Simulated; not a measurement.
# Polarisability and absorbance of two-dimensional WSeS (model structure)

A sheet has no bulk dielectric constant, so the results for WSeS (model structure) are given per area. The cell was made here by substitution or stacking, whether or not such a phase is known.

Program: an electronic-structure code. Level of theory: DFT, PBE, plane-wave PAW, default files, scalar-relativistic, independent-particle optical response without local fields. Results are calculated unless marked as measured.

### 1. Starting point

The cell holds 3 atoms: 1 W, 1 Se and 1 S. Its edges and angles: a = 3.314 Å, b = 3.314 Å, c = 30.335 Å, α = 90.0°, β = 90.0°, γ = 120.0°. All Mo replaced by W in a single layer of MoSeS. Vacuum lies along c. The height across the vacuum is the one that the program set for its solve, not the one typed.

### 2. Relaxation

Spectra hang on bond lengths, so the cell is first brought to its minimum.

This step: DFT, PBE, plane-wave PAW, default files, scalar-relativistic, relaxation.

Contents of input.yaml:

```yaml
crystal:
  lattice:
    - [3.31430033, 0.0, 0.0]
    - [-1.65715017, 2.87026829, 0.0]
    - [0.0, 0.0, 19.20653151]
  atoms:
    - { symbol: W, position: [0.0, 0.0, 0.50454978] }
    - { symbol: Se, position: [0.66666667, 0.33333333, 0.41493916] }
    - { symbol: S, position: [0.66666667, 0.33333333, 0.58506084] }
  periodic: [true, true, false]
kpoints:
  mp_grid: { grid: [9, 9, 1] }
scf:
  occupations: { method: fermi_dirac, width: 0.05 }
hamiltonian:
  xc: pbe
  pseudopotentials: { kind: paw }
output:
  forces: true
  stress: true
relax:
  f_tol: 0.02
  max_steps: 50
  cell: {}
```

Started as:

```
$ dft run input.yaml --threads 4 --pin off --max-ram 8192MiB --backend cpu --events-out ev --progress --plain --runs-dir out
```

Numbers of over 12 decimals in the logs are rounded to 6 here.

Log:

```text
Warning: crystal.periodic: the lattice vector that does not repeat stood 0.000° off the slab's normal, 19.207 Å along it as the deck builds it. The run solves the slab on a vector along the normal, 30.335 Å long, with every atom where it was (on the deck's vector they left 15.94 Å outside them, and the widest stretch free of ions among them is 1.72 Å). A fractional position that the run reports is one of the run's ce [...]
crystal.periodic: the lattice vector that does not repeat stood 0.000° off the slab's normal, 19.207 Å along it as the deck builds it. The run solves the slab on a vector along the normal, 30.335 Å long, with every atom where it was (on the deck's vector they left 15.94 Å outside them, and the widest stretch free of ions among them is 1.72 Å). A fractional position that the run reports is one of the run's cell, which [...]
Engine: dft, x86_64-unknown-linux-gnu
Pseudopotentials: kind: paw
Pseudopotential: W, paw, valence charge 14, recommended cutoff 420 eV (normal), W.paw
Pseudopotential: Se, paw, valence charge 16, recommended cutoff 420 eV (normal), Se.paw
Pseudopotential: S, paw, valence charge 6, recommended cutoff 420 eV (normal), S.paw
Functional definition: PBE
  parameter kappa = 0.804
  parameter beta = 0.066725
  exchange = pbe_x(kappa = kappa, mu = beta*pi^2/3)
  correlation = pbe_c(beta = beta)
Crystal: 3 atoms, lattice volume = 288.574 Å³
Basis set: ecut = 420 eV, 5741 PW (Γ), exchange–correlation on 48×48×432 points (8 copies of the dense FFT grid, shifted against one another)
Bands: 22, of which v1, the nominal top of the filled ones, is band 18 counted from 1 (17 counted from 0)
Symmetry: 6 space group operations
Space group: P3m1 (ITA 156), of the structure as read, at distance tolerance 6.6e-5 Å
k-points: 12 of 81 (time reversal used)
Non-local potential: W, projectors of the file, l = 0: 3, l = 1: 2, l = 2: 2, l = 3: 1
Non-local potential: Se, projectors of the file, l = 0: 2, l = 1: 2, l = 2: 3, l = 3: 1
Non-local potential: S, projectors of the file, l = 0: 2, l = 1: 2, l = 2: 2
PAW form: soft (Blöchl's): semilocal exchange-correlation on the pseudo side does not see the compensation charge
PAW one-centre angular grid: W, 590 points (default); XC on 64 Gauss nodes
PAW one-centre angular grid: Se, 590 points (default); XC on 64 Gauss nodes
PAW one-centre angular grid: S, 110 points (default); XC on 64 Gauss nodes
Initial density: superposition of atomic densities (neutral atoms: chi_scale 0, normalization atom), corrected by the library's trained network
Initial wavefunctions: pseudopotential atomic-orbital guess
Functional: x = pbe(κ = 0.804, μ = 0.219515), c = pbe(β = 0.066725)
SCF iter   1: F=—  HF=-16757.967273 eV  |F-HF|=—  |Δ(HF+E_count)|=         —  Δρ=2.45e-3  dr2=7.66e-2  ethr=1.77e-3  ⟨swp⟩=13.2  Hψ=2037  notcnv=0
preconditioner: auto → Resta (q_TF=auto, 1.929 Å⁻¹)  ε∞=2.3  [insulator: Δε(μ)=1.453 eV  Ē_g=8.144 eV  σ=0.050 eV  W_gap=1.00  n_scr=18 (ndim 8)  ℏωp=9.3 eV  f_vac=0.768  D(μ)=0.00/eV (n_scr^D=0)  ε∞_Penn≈2.3  vacuum switching on, ρ_ref=4.8e-3 e/Å³]
SCF iter   2: F=—  HF=-16757.983550 eV  |F-HF|=—  |Δ(HF+E_count)|=   1.63e-2  Δρ=2.54e-3  dr2=1.75e-1  ethr=2.13e-4  ⟨swp⟩=4.6  Hψ=719  notcnv=0  recentre
SCF iter   3: F=—  HF=-16757.966992 eV  |F-HF|=—  |Δ(HF+E_count)|=   1.66e-2  Δρ=1.37e-3  dr2=6.57e-3  ethr=2.13e-4  ⟨swp⟩=3.1  Hψ=409  notcnv=0
SCF iter   4: F=—  HF=-16757.970358 eV  |F-HF|=—  |Δ(HF+E_count)|=   3.37e-3  Δρ=4.76e-4  dr2=1.26e-3  ethr=1.83e-5  ⟨swp⟩=3.3  Hψ=510  notcnv=0
SCF iter   5: F=—  HF=-16757.970413 eV  |F-HF|=—  |Δ(HF+E_count)|=   5.42e-5  Δρ=1.08e-4  dr2=4.03e-5  ethr=3.50e-6  ⟨swp⟩=2.9  Hψ=406  notcnv=0
SCF iter   6: F=—  HF=-16757.970420 eV  |F-HF|=—  |Δ(HF+E_count)|=   7.87e-6  Δρ=5.24e-5  dr2=5.95e-6  ethr=1.12e-7  ⟨swp⟩=3.8  Hψ=652  notcnv=0
SCF iter   7: F=—  HF=-16757.970425 eV  |F-HF|=—  |Δ(HF+E_count)|=   4.75e-6  Δρ=1.11e-5  dr2=4.90e-7  ethr=1.65e-8  ⟨swp⟩=3.3  Hψ=518  notcnv=0
SCF iter   8: F=-16757.970426 eV  HF=-16757.970426 eV  |F-HF|=6.73e-8  |Δ(HF+E_count)|=   5.57e-7  Δρ=2.73e-6  dr2=3.09e-8  ethr=2.78e-10  ⟨swp⟩=8.2  Hψ=1362  notcnv=0
SCF 1 converged in 8 iterations: F = -16757.970426 eV  dr2 = 3.09e-8
  greatest PAW one-centre occupation: 1.000 electrons in one spin orbital (limit 2), on the Se atom at site 1 (counted from 0), in its partial waves of l = 2
relax step   1: F+E_penalty+E_count = -16757.97042581 eV  Δ(F+E_penalty+E_count) = +0.000e0 eV  max|allowed force component| = 5.399e-1 eV/Å  Δτ_max = 0.0000 Å  P = -3.786 N/m  Ω = 288.574 Å³  fix = [c, alpha, beta]  reactions: c -0.000 N/m  (8 SCF iters, dr2 threshold 1.00e-7 eV, accepted)
Crystal: 3 atoms, lattice volume = 275.593 Å³
Basis set: ecut = 420 eV, 5477 PW (Γ), exchange–correlation on 48×48×432 points (8 copies of the dense FFT grid, shifted against one another)
Initial density: handed on by an earlier stage of this run
Initial wavefunctions: those handed on with the density
iter 1 solved again at ethr=1.57e-4 eV; its pass at ethr=3.10e-3 eV (dr2=5.64e-2 eV) is discarded
SCF iter   1: F=—  HF=-16758.012277 eV  |F-HF|=—  |Δ(HF+E_count)|=         —  Δρ=2.33e-3  dr2=5.82e-2  ethr=1.57e-4  ⟨swp⟩=2.8  Hψ=2233  notcnv=0
preconditioner: auto → Resta (q_TF=auto, 1.943 Å⁻¹)  ε∞=2.2  [insulator: Δε(μ)=1.667 eV  Ē_g=8.525 eV  σ=0.050 eV  W_gap=1.00  n_scr=18 (ndim 8)  ℏωp=9.5 eV  f_vac=0.769  D(μ)=0.00/eV (n_scr^D=0)  ε∞_Penn≈2.2  vacuum switching on, ρ_ref=5.3e-3 e/Å³]
SCF iter   2: F=—  HF=-16758.009454 eV  |F-HF|=—  |Δ(HF+E_count)|=   2.82e-3  Δρ=2.16e-3  dr2=4.18e-2  ethr=1.57e-4  ⟨swp⟩=3.1  Hψ=446  notcnv=0
SCF iter   3: F=—  HF=-16758.003354 eV  |F-HF|=—  |Δ(HF+E_count)|=   6.10e-3  Δρ=5.71e-4  dr2=1.45e-3  ethr=1.16e-4  ⟨swp⟩=2.2  Hψ=380  notcnv=0
SCF iter   4: F=—  HF=-16758.003624 eV  |F-HF|=—  |Δ(HF+E_count)|=   2.70e-4  Δρ=3.60e-4  dr2=1.61e-3  ethr=4.03e-6  ⟨swp⟩=3.4  Hψ=554  notcnv=0
SCF iter   5: F=—  HF=-16758.003490 eV  |F-HF|=—  |Δ(HF+E_count)|=   1.34e-4  Δρ=1.19e-4  dr2=6.48e-5  ethr=4.03e-6  ⟨swp⟩=2.5  Hψ=326  notcnv=0
SCF iter   6: F=—  HF=-16758.003499 eV  |F-HF|=—  |Δ(HF+E_count)|=   8.40e-6  Δρ=5.85e-5  dr2=2.78e-5  ethr=1.80e-7  ⟨swp⟩=3.3  Hψ=559  notcnv=0
SCF iter   7: F=—  HF=-16758.003495 eV  |F-HF|=—  |Δ(HF+E_count)|=   3.98e-6  Δρ=1.28e-5  dr2=7.68e-7  ethr=7.72e-8  ⟨swp⟩=3.7  Hψ=578  notcnv=0
SCF iter   8: F=-16758.003495 eV  HF=-16758.003495 eV  |F-HF|=1.67e-8  |Δ(HF+E_count)|=   4.63e-8  Δρ=2.93e-6  dr2=2.39e-8  ethr=8.33e-10  ⟨swp⟩=8.0  Hψ=1258  notcnv=0
SCF 2 converged in 8 iterations: F = -16758.003495 eV  dr2 = 2.39e-8
relax step   2: F+E_penalty+E_count = -16758.00349486 eV  Δ(F+E_penalty+E_count) = -3.307e-2 eV  max|allowed force component| = 6.632e-1 eV/Å  Δτ_max = 0.0323 Å  P = +1.618 N/m  Ω = 275.593 Å³  energy of the carried Pulay correction = +4.263e-4 eV  fix = [c, alpha, beta]  reactions: c +0.000 N/m  (8 SCF iters, dr2 threshold 3.00e-7 eV, accepted)
Crystal: 3 atoms, lattice volume = 276.867 Å³
Basis set: ecut = 420 eV, 5513 PW (Γ), exchange–correlation on 48×48×432 points (8 copies of the dense FFT grid, shifted against one another)
iter 1 solved again at ethr=2.29e-5 eV; its pass at ethr=3.10e-3 eV (dr2=8.23e-3 eV) is discarded
SCF iter   1: F=—  HF=-16758.018831 eV  |F-HF|=—  |Δ(HF+E_count)|=         —  Δρ=1.20e-3  dr2=7.38e-3  ethr=2.29e-5  ⟨swp⟩=3.2  Hψ=1947  notcnv=0
preconditioner: auto → Resta (q_TF=auto, 1.942 Å⁻¹)  ε∞=2.3  [insulator: Δε(μ)=1.750 eV  Ē_g=8.437 eV  σ=0.050 eV  W_gap=1.00  n_scr=18 (ndim 8)  ℏωp=9.5 eV  f_vac=0.767  D(μ)=0.00/eV (n_scr^D=0)  ε∞_Penn≈2.3  vacuum switching on, ρ_ref=5.2e-3 e/Å³]
SCF iter   2: F=—  HF=-16758.018290 eV  |F-HF|=—  |Δ(HF+E_count)|=   5.41e-4  Δρ=7.93e-4  dr2=4.93e-3  ethr=2.05e-5  ⟨swp⟩=2.7  Hψ=474  notcnv=0
SCF iter   3: F=—  HF=-16758.017574 eV  |F-HF|=—  |Δ(HF+E_count)|=   7.16e-4  Δρ=3.66e-4  dr2=3.19e-4  ethr=1.37e-5  ⟨swp⟩=2.5  Hψ=382  notcnv=0
SCF iter   4: F=—  HF=-16758.017592 eV  |F-HF|=—  |Δ(HF+E_count)|=   1.79e-5  Δρ=1.36e-4  dr2=4.42e-4  ethr=8.86e-7  ⟨swp⟩=3.4  Hψ=540  notcnv=0
SCF iter   5: F=—  HF=-16758.017554 eV  |F-HF|=—  |Δ(HF+E_count)|=   3.75e-5  Δρ=4.62e-5  dr2=1.25e-5  ethr=8.86e-7  ⟨swp⟩=2.2  Hψ=324  notcnv=0
SCF iter   6: F=—  HF=-16758.017578 eV  |F-HF|=—  |Δ(HF+E_count)|=   2.42e-5  Δρ=1.60e-5  dr2=8.74e-7  ethr=3.47e-8  ⟨swp⟩=3.8  Hψ=568  notcnv=0
SCF iter   7: F=-16758.017579 eV  HF=-16758.017578 eV  |F-HF|=3.76e-8  |Δ(HF+E_count)|=   9.31e-8  Δρ=3.32e-6  dr2=4.57e-8  ethr=8.33e-10  ⟨swp⟩=7.8  Hψ=1273  notcnv=0
SCF 3 converged in 7 iterations: F = -16758.017579 eV  dr2 = 4.57e-8
relax step   3: F+E_penalty+E_count = -16758.01757853 eV  Δ(F+E_penalty+E_count) = -1.408e-2 eV  max|allowed force component| = 1.228e-1 eV/Å  Δτ_max = 0.0324 Å  P = +0.077 N/m  Ω = 276.867 Å³  energy of the carried Pulay correction = +3.836e-4 eV  fix = [c, alpha, beta]  reactions: c +0.000 N/m  (7 SCF iters, dr2 threshold 3.00e-7 eV, accepted)
[...]
relax step   4: F+E_penalty+E_count = -16758.01837054 eV  Δ(F+E_penalty+E_count) = -7.920e-4 eV  max|allowed force component| = 3.198e-2 eV/Å  Δτ_max = 0.0106 Å  P = -0.170 N/m  Ω = 278.626 Å³  energy of the carried Pulay correction = +3.250e-4 eV  fix = [c, alpha, beta]  reactions: c -0.000 N/m  (6 SCF iters, dr2 threshold 3.00e-7 eV, accepted)
[...]
relax step   5: F+E_penalty+E_count = -16758.01855899 eV  Δ(F+E_penalty+E_count) = -1.884e-4 eV  max|allowed force component| = 9.335e-3 eV/Å  Δτ_max = 0.0025 Å  P = -0.015 N/m  Ω = 277.989 Å³  energy of the carried Pulay correction = +3.462e-4 eV  fix = [c, alpha, beta]  reactions: c -0.000 N/m  (6 SCF iters, dr2 threshold 6.39e-8 eV, accepted)
Initial wavefunctions: pseudopotential atomic-orbital guess (no wavefunctions were taken with the density)
iter 1 solved again at ethr=1.17e-7 eV; its pass at ethr=3.10e-3 eV (dr2=4.21e-5 eV) is discarded
SCF iter   1: F=—  HF=-16758.018191 eV  |F-HF|=—  |Δ(HF+E_count)|=         —  Δρ=2.69e-5  dr2=3.01e-7  ethr=1.17e-7  ⟨swp⟩=6.9  Hψ=3419  notcnv=0
SCF iter   2: F=—  HF=-16758.018208 eV  |F-HF|=—  |Δ(HF+E_count)|=   1.69e-5  Δρ=1.37e-5  dr2=8.56e-8  ethr=8.36e-10  ⟨swp⟩=4.2  Hψ=707  notcnv=0
SCF iter   3: F=—  HF=-16758.018208 eV  |F-HF|=—  |Δ(HF+E_count)|=   6.81e-8  Δρ=3.51e-6  dr2=2.08e-7  ethr=2.38e-10  ⟨swp⟩=3.0  Hψ=527  notcnv=0
SCF iter   4: F=—  HF=-16758.018208 eV  |F-HF|=—  |Δ(HF+E_count)|=   1.60e-8  Δρ=1.83e-6  dr2=1.50e-8  ethr=2.38e-10  ⟨swp⟩=3.0  Hψ=406  notcnv=0
SCF iter   5: F=—  HF=-16758.018208 eV  |F-HF|=—  |Δ(HF+E_count)|=  4.15e-10  Δρ=5.82e-7  dr2=1.05e-9  ethr=4.17e-11  ⟨swp⟩=3.1  Hψ=413  notcnv=0
SCF iter   6: F=—  HF=-16758.018208 eV  |F-HF|=—  |Δ(HF+E_count)|=  1.89e-10  Δρ=2.54e-7  dr2=7.15e-11  ethr=2.91e-12  ⟨swp⟩=3.3  Hψ=477  notcnv=0
SCF iter   7: F=-16758.018208 eV  HF=-16758.018208 eV  |F-HF|=2.18e-11  |Δ(HF+E_count)|=  4.00e-10  Δρ=5.92e-8  dr2=6.22e-12  ethr=1.00e-12  ⟨swp⟩=11.1  Hψ=1814  notcnv=0
SCF 6 converged in 7 iterations: F = -16758.018208 eV  dr2 = 6.22e-12
relax step   6: F+E_penalty+E_count = -16758.01820770 eV  Δ(F+E_penalty+E_count) = +3.513e-4 eV  max|allowed force component| = 9.311e-3 eV/Å  Δτ_max = 0.0000 Å  P = -0.015 N/m  Ω = 277.989 Å³  fix = [c, alpha, beta]  reactions: c -0.000 N/m  stress off target by 1.47e-2 N/m on what of the cell is left free  SCF on the basis re-selected at this cell (its energy is not comparable with the rows above)  (7 SCF iters)
basis re-selected at this cell: Δ(F+E_penalty+E_count) = +3.513e-4 eV, ΔP = +0.000 N/m vs the last step (what re-selecting the basis moved, of the pressure what is left beyond the Pulay correction that the steps carried, after the strain that the cell walked since its last selection, with what the two solves' SCF thresholds leave and, on support functions, any second-order correction that the steps lacked; it is no m [...]
SCF converged after 7 iterations
Free energy (F): -16758.018208 eV
Harris-Foulkes:  -16758.018208 eV  (|F-HF|=2.18e-11)
Internal energy: -16758.018208 eV  (E = F + TS)
E sigma→0 (E₀):  -16758.018208 eV
Fermi energy:    -4.574192 eV
--- Per-component energies (eV) ---
  E_band       = -1142.327859
  E_kinetic    = 676.303706
  E_local      = -81200.278453  (includes V_loc(G=0)·N_el)
  E_nonlocal   = -566.417545
  E_hartree    = 40142.207737
  E_xc         = -468.641987
  E_vxc        = -424.942258  (∫ρ·V_xc dr)
  E_paw        = -11074.239456  (= ΣΔE_a)
  E_vpaw       = 88.592146  (= ΣTr[D̂ρ^β])
  E_aug_tail   = -0.000668  (compensation charges beyond the density's cutoff)
  E_ewald      = 35733.048458
  E_smearing   = -0.000000  (= −TS)
  E_closure    = -0.000000  (closes the sum)
  Σ components = -16758.018208   (vs F -16758.018208, Δ=0.00e0)
--- Forces (eV/Å), atoms counted from 1 ---
  atom   1  W     -0.00000000    -0.00000000     0.00931086
  atom   2  Se     0.00000000     0.00000000    -0.00594142
  atom   3  S     -0.00000000     0.00000000    -0.00337033
  max |Σ_I F_I| component: 8.83e-7 eV/Å
--- 2D stress c σ (N/m, compression-positive) ---
       -0.014735       0.000000      -0.000000
       -0.000000      -0.014735      -0.000000
       -0.000000      -0.000000      -0.000000
  P = ½ c Tr σ = -0.0147 N/m
--- Relaxed structure (5 steps of the walk, 5 accepted, 1 SCFs on fresh bases) ---
  F+E_penalty+E_count = -16758.01820770 eV   max|allowed force component| = 9.311e-3 eV/Å   (the final SCF, on the basis selected at the relaxed cell)
  cell:  # Å, volume = 277.9893 Å³
    - [3.252950, 2.833315647015171e-9, 0]
    - [-1.626475, 2.817138, 0]
    - [0, 0, 30.334895]
  atoms:
    - { symbol: W, position: [0, 3.700743401629999e-17, 0.319462] }
    - { symbol: Se, position: [0.666667, 0.333333, 0.263016] }
    - { symbol: S, position: [0.666667, 0.333333, 0.370128] }
```

Run time: 12 s. Hardware: 4 threads of Intel Xeon Platinum 8375C at 2.90GHz (Ice Lake), shared host; peak memory 0.64 GiB; 42 s of CPU time.

With the open boundary the program solves in a cell lengthened to 30.3 Å along the normal; volumes below are of that cell.

The steps of the relaxation:

```csv
step,energy less that of the first step (eV),largest force component (eV/Å),volume (Å³)
1,0.0000,0.5399,288.57
2,-0.0331,0.6632,275.59
3,-0.0472,0.1228,276.87
4,-0.0479,0.0320,278.63
5,-0.0481,0.0093,277.99
6*,-0.0478,0.0093,277.99
```

Relaxation steps marked * repeat the geometry before them on a plane-wave basis chosen anew for their cell, so energy and pressure can jump there.

Forces are held to the 6 operations that the run works with; a distortion that breaks them can't arise in this run.

```csv
cell as run,before,after,change
a (Å),3.314,3.253,-1.9 %
b (Å),3.314,3.253,-1.9 %
```

The relaxed structure:

```
W Se S
1.0
     3.25295    0.00000    0.00000
    -1.62648    2.81714    0.00000
     0.00000    0.00000   30.33489
W Se S
1 1 1
Direct
  0.00000 0.00000 0.31946
  0.66667 0.33333 0.26302
  0.66667 0.33333 0.37013
```

The relaxation ends with a largest force component of 0.0093 eV/Å.

(Continued in part 2 of 2.)

[Logs are printed without paths, hosts, clocks, repeated set-up lines and the standing remarks that a program may print on its own settings, such as how far it seeks lower states.]

[Hosts, paths, dates, database ids (printed as entryN), source tags and the programs' standing remarks are cut or masked in the printed files.]
